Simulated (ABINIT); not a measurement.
# Screened exchange, Coulomb hole and the static COHSEX gap of rocksalt MgO

The static form of the GW self-energy, COHSEX, needs no frequency integral and no sum over empty bands once the screening is known. That makes it attractive for large cells of an insulator such as MgO, if its band gap can be trusted. The working below splits the self-energy at the two band edges, estimates one part from a homogeneous medium, and tests the gap against G₀W₀. It is a first attempt and holds an error, which is found and corrected further on.

## Where the two terms come from

The self-energy is $\Sigma=iGW$. Let one plasmon of energy $\tilde\omega$ carry the screening, so that the induced part of the interaction is

$$W^c(\omega)=\frac{A}{\omega-\tilde\omega}-\frac{A}{\omega+\tilde\omega},\qquad W^c(0)=-\frac{2A}{\tilde\omega}.$$

The poles of $G$ give the screened exchange, $-\sum_{occ}\psi\psi^*W$. The poles of $W$ give a sum over all states $j$ of terms $A/(\omega-\varepsilon_j-\tilde\omega)$. If $\tilde\omega$ is large against every level difference, each term becomes $-A/\tilde\omega=\tfrac12W^c(0)$. Closure over all states then makes the sum local:

$$\Sigma^{COH}(\mathbf r)=\tfrac12\,[W(\mathbf r,\mathbf r)-v(\mathbf r,\mathbf r)].$$

For the homogeneous medium, a single-pole dielectric function is used:

$$\varepsilon(q)=1+\left[\frac{1}{\varepsilon_\infty-1}+\frac{q^2}{q_{TF}^2}+\left(\frac{\hbar^2q^2/2m_0}{\hbar\omega_p}\right)^2\right]^{-1}.$$

The three terms in the bracket fix the long-wave limit $\varepsilon_\infty$, Thomas-Fermi screening, and the free recoil of an electron at short waves. The strength of the pole obeys the f-sum rule. Below, $e^2$ stands for $e^2/4\pi\varepsilon_0$.

| quantity | symbol | value | unit | origin |
| --- | --- | --- | --- | --- |
| volume of the cell | $V$ | 18.44 | Å³ | from the cell |
| valence electrons in the cell: 1 Mg × 2 + 1 O × 6 | $N$ | 8 | – | counted from the periodic table |
| origin of the cell | $\text{cell}$ | relaxed in the database | – | structure |
| k-point mesh of the calculation | $\mathbf{k}$ | 6×6×6 | – | setting of the run |
| cutoff of the screening | $E^\chi$ | 11.2 | Ha | setting of the run |
| RPA dielectric constant with local fields on this mesh | $\varepsilon_\infty$ | 3.018 | – | computed [1] |
| Kohn-Sham level, valence top | $\varepsilon_v$ | 4.841 | eV | computed [2] |
| exchange-correlation potential, valence top | $V^{xc}_v$ | −20.153 | eV | computed [2] |
| screened exchange, valence top (bare exchange plus its screening) | $\Sigma^{SEX}_v$ | −11.562 | eV | computed [2] |
| whole static self-energy, valence top | $\Sigma^{COHSEX}_v$ | −25.243 | eV | computed [3] |
| Kohn-Sham level, conduction bottom | $\varepsilon_c$ | 9.736 | eV | computed [2] |
| exchange-correlation potential, conduction bottom | $V^{xc}_c$ | −13.562 | eV | computed [2] |
| screened exchange, conduction bottom (bare exchange plus its screening) | $\Sigma^{SEX}_c$ | −4.440 | eV | computed [2] |
| whole static self-energy, conduction bottom | $\Sigma^{COHSEX}_c$ | −14.058 | eV | computed [3] |
| bands in the screening and in the G₀W₀ sums | $N_b$ | 163 | – | setting of the run |
| k-points of the two states (fractional) | $\mathbf{k}_v, \mathbf{k}_c$ | (0, 0, 0), (0, 0, 0) | – | computed [4] |
| mean renormalisation factor of the two edges in G₀W₀ | $\bar Z$ | 0.812 | – | computed [4] |

[1] Computed: ABINIT 10.8.3, RPA screening on PBE, plane waves, norm-conserving pseudopotentials.

[2] Computed: ABINIT 10.8.3, one-shot SEX on PBE, plane waves, norm-conserving pseudopotentials.

[3] Computed: ABINIT 10.8.3, one-shot COHSEX on PBE, plane waves, norm-conserving pseudopotentials.

[4] Computed: ABINIT 10.8.3, G0W0 on PBE, plane waves, norm-conserving pseudopotentials.

Constants: $\hbar^2/2m_0$ = 3.81 eV Å²; $e^2/4\pi\varepsilon_0$ = 14.4 eV Å; $E_h$ = 27.211 eV; $a_B$ = 0.52918 Å.

Starting structures of one or more of the runs came from the Materials Project.

## The computed self-energy, divided

Subtracting the screened exchange from the whole static self-energy leaves the Coulomb hole:

$$\Sigma^{COH}_v=-25.243-(-11.562)=-13.68\ \text{eV},$$

$$\Sigma^{COH}_c=-14.058-(-4.440)=-9.618\ \text{eV}.$$

The hole supplies a little over half of the self-energy at the valence top and about two thirds at the conduction bottom.

## The hole in a homogeneous medium

The density and plasma energy are

$$n=\frac NV=\frac{8}{18.44}=0.4338\ \text{Å}^{-3},$$

$$\hbar\omega_p=\sqrt{8\pi n\,e^2\,\frac{\hbar^2}{2m_0}}=\sqrt{8\pi\times0.4338\times14.40\times3.810}=24.46\ \text{eV}.$$

The Thomas-Fermi wavenumber is

$$q_{TF}=\sqrt{\frac{4(3\pi^2n)^{1/3}}{\pi a_B}}=\sqrt{\frac{4\,(12.84)^{1/3}}{1.662}}=2.374\ \text{Å}^{-1}.$$

The cutoff of the computed screening sets the end of the integral:

$$q_{\max}=\sqrt{\frac{11.2\times27.211}{3.810}}=8.94\ \text{Å}^{-1}.$$

Eighteen intervals of 0.5 Å⁻¹ cover this range, each represented by the value at its centre.

1 − 1/ε(q) of the single-pole model at the centres of intervals of 0.5 1/Å (from the model's formula):

| q (1/Å) | 1 − 1/ε |
| --- | --- |
| 0.25 | 0.664 |
| 0.75 | 0.624 |
| 1.25 | 0.546 |
| 1.75 | 0.441 |
| 2.25 | 0.332 |
| 2.75 | 0.237 |
| 3.25 | 0.165 |
| 3.75 | 0.114 |
| 4.25 | 0.0790 |
| 4.75 | 0.0560 |
| 5.25 | 0.0400 |
| 5.75 | 0.0300 |
| 6.25 | 0.0220 |
| 6.75 | 0.0170 |
| 7.25 | 0.0130 |
| 7.75 | 0.0100 |
| 8.25 | 0.00800 |
| 8.75 | 0.00600 |

The second column adds up to 3.40. The tail beyond the last interval falls as $q^{-4}$ and would add roughly 1 %.

The electron sits in the potential of the charge it has displaced. At its own position this is

$$W-v=\int\frac{d^3q}{(2\pi)^3}\,\frac{4\pi e^2}{q^2}\left[\frac1{\varepsilon(q)}-1\right]=-\frac{2e^2}{\pi}\int dq\left[1-\frac1{\varepsilon(q)}\right],$$

and the depth of the hole follows as

$$-\frac{2\times14.40}{\pi}\times3.40\times0.5=-15.6\ \text{eV}.$$

## A check against Born's ion

A charge spread over a shell of radius $R$ in a medium of constant $\varepsilon$ has a known polarisation energy, $-(e^2/2R)(1-1/\varepsilon)$. In the integral above, the shell brings in a factor $(\sin qR/qR)^2$, whose integral over $q$ is $\pi/2R$. The result is $-(e^2/R)(1-1/\varepsilon)$, twice Born's energy.

The integral is a correct potential, but it was taken for an energy. The induced potential builds up in proportion as the charge is switched on, so the energy is half of charge times final potential. This is the factor ½ in $\Sigma^{COH}(\mathbf r)$, which was dropped on the way to the integral. The corrected value is

$$\Sigma^{COH}_{hom}=-\frac{e^2}{\pi}\int dq\left[1-\frac1{\varepsilon(q)}\right]=-\frac{14.40}{\pi}\times3.40\times0.5=-7.79\ \text{eV}.$$

## The gap

Both edges lie at Γ. Their Kohn-Sham gap is

$$E_g^{KS}=9.736-4.841=4.895\ \text{eV}.$$

Replacing the exchange-correlation potential by the static self-energy gives

$$E_g^{COHSEX}=4.895+[-14.058-(-13.562)]-[-25.243-(-20.153)]=9.489\ \text{eV}.$$

The difference of the two Coulomb holes contributes

$$\Delta^{COH}=-9.618-(-13.68)=4.062\ \text{eV}.$$

This is most of the opening of 4.594 eV. With equal holes at both edges, as in any homogeneous medium, the gap would open by only about 0.5 eV.

A static self-energy has $Z=1$. In G₀W₀ the linearised energy dependence multiplies the correction by $Z$. Applying that factor to the static correction is a heuristic, since the static value itself stays unchanged:

$$E_g^{Z}=4.895+0.812\times(9.489-4.895)=8.625\ \text{eV}.$$

| quantity | estimate | reference | unit | estimate less reference |
| --- | --- | --- | --- | --- |
| homogeneous Coulomb hole, against the computed one at the valence top | −7.79 | −13.7 (a) | eV | +5.91 (+43 %) |
| the same, against the conduction bottom | −7.79 | −9.62 (a) | eV | +1.83 (+19.0 %) |
| COHSEX gap, against G₀W₀ with full frequency dependence | 9.489 | 7.229 (b) | eV | +2.26 (+31 %) |
| Z-scaled gap, against the same | 8.625 | 7.229 (b) | eV | +1.40 (+19.3 %) |

(a) Full calculation, as in [3].

(b) Full calculation, as in [4].

## What the misses say

The homogeneous hole is too shallow by 5.91 eV at the valence top and by 1.83 eV at the conduction bottom. The input $\varepsilon_\infty$ is not to blame. The coarse mesh may overstate it, but a change by a tenth of its value moves $1-1/\varepsilon_\infty$ by only about 5 %, and matters less at larger $q$.

The most likely main cause is the uniform density. The valence top consists of compact oxygen 2p states, which lie where the electrons are crowded and the hole is deep; the conduction bottom is more spread out. Mending the model with a higher density would be artificial: at fixed $\varepsilon_\infty$ the width of the integrand grows only between $n^{1/6}$ and $n^{1/4}$, so the valence value would call for roughly ten times the mean density or more. The full calculation also treats the eight 2s and 2p electrons of Mg, which the model leaves out; counting them would double the density, but deepen the model's hole by at most about a fifth.

The COHSEX gap is 2.26 eV above G₀W₀. Scaling by $Z$ removes 0.864 eV of this and leaves 1.40 eV. The derivation shows a cause of the right sign. For an empty state reached by recoil energy $E_q$, the true denominator is $\tilde\omega+E_q$, not $\tilde\omega$. At short waves $\tilde\omega$ itself tends to $E_q$, so the static term is twice too large there. This deepens the hole most for compact states and pushes the valence top too far down. The full calculations show this pattern: taken at the Kohn-Sham levels, the COHSEX self-energy lies below that of G₀W₀ by about 3 eV at the valence top and about 1.5 eV at the conduction bottom.

The difference between the edges depends on just such short waves, because only local fields can produce it. Halving $\Delta^{COH}$ would lower the gap by about 2 eV, or somewhat less after scaling by $Z$. The remaining 1.40 eV fits under this rough ceiling but takes up most of it, so other causes may share in it.

One candidate is the finite band sum in G₀W₀, which leaves its Coulomb hole too shallow, again mostly at the valence top, and so its gap too small. Counting free-electron states, $N_b=Vk^3/6\pi^2$, puts the last of the 163 bands near $k\approx8$ Å⁻¹. In the homogeneous model, the waves between that and the cutoff of the screening carry less than 1 % of the hole. This argues for a minor share, though compact states weight short waves more heavily.

The G₀W₀ gap is itself a computed value on a coarse mesh with a finite basis. The comparison tests the static approximation under shared screening; it does not establish the gap of real MgO.

## A rule of thumb

For an ionic oxide with compact valence states and a spread-out conduction bottom, a one-shot COHSEX gap on PBE is best read as an overestimate of the G₀W₀ gap, and scaling by $Z$ as a partial repair; here it removes about two fifths of the excess. One crystal supports the direction, not a transferable correction. The rule should not be carried over to materials whose two edges are similarly localised, where the difference of the holes may be small or change sign.

Measured cost of this study's runs, whether or not they are used above (ABINIT, PBE, MgO, 2 atoms, k-mesh 6×6×6, cutoff 38 Ha), all on 4 MPI ranks of Arm Neoverse V1, shared host:

| run | bands | screening cutoff | frequencies | wall time |
| --- | --- | --- | --- | --- |
| states at fixed density | 171 | – | – | 11 s |
| screening | 163 | 11.2 Ha | plasmon pole | 2.5 min |
| one-shot SEX self-energy | 163 | 11.2 Ha | – | 2.1 s |
| one-shot COHSEX self-energy | 163 | 11.2 Ha | – | 2.2 s |
| screening | 163 | 11.2 Ha | – | 5.3 min |
| G0W0 self-energy | 163 | 11.2 Ha | contour deformation | 9.1 s |

Each time is that of one step. Some steps read the files of earlier runs, which need not all be listed here.
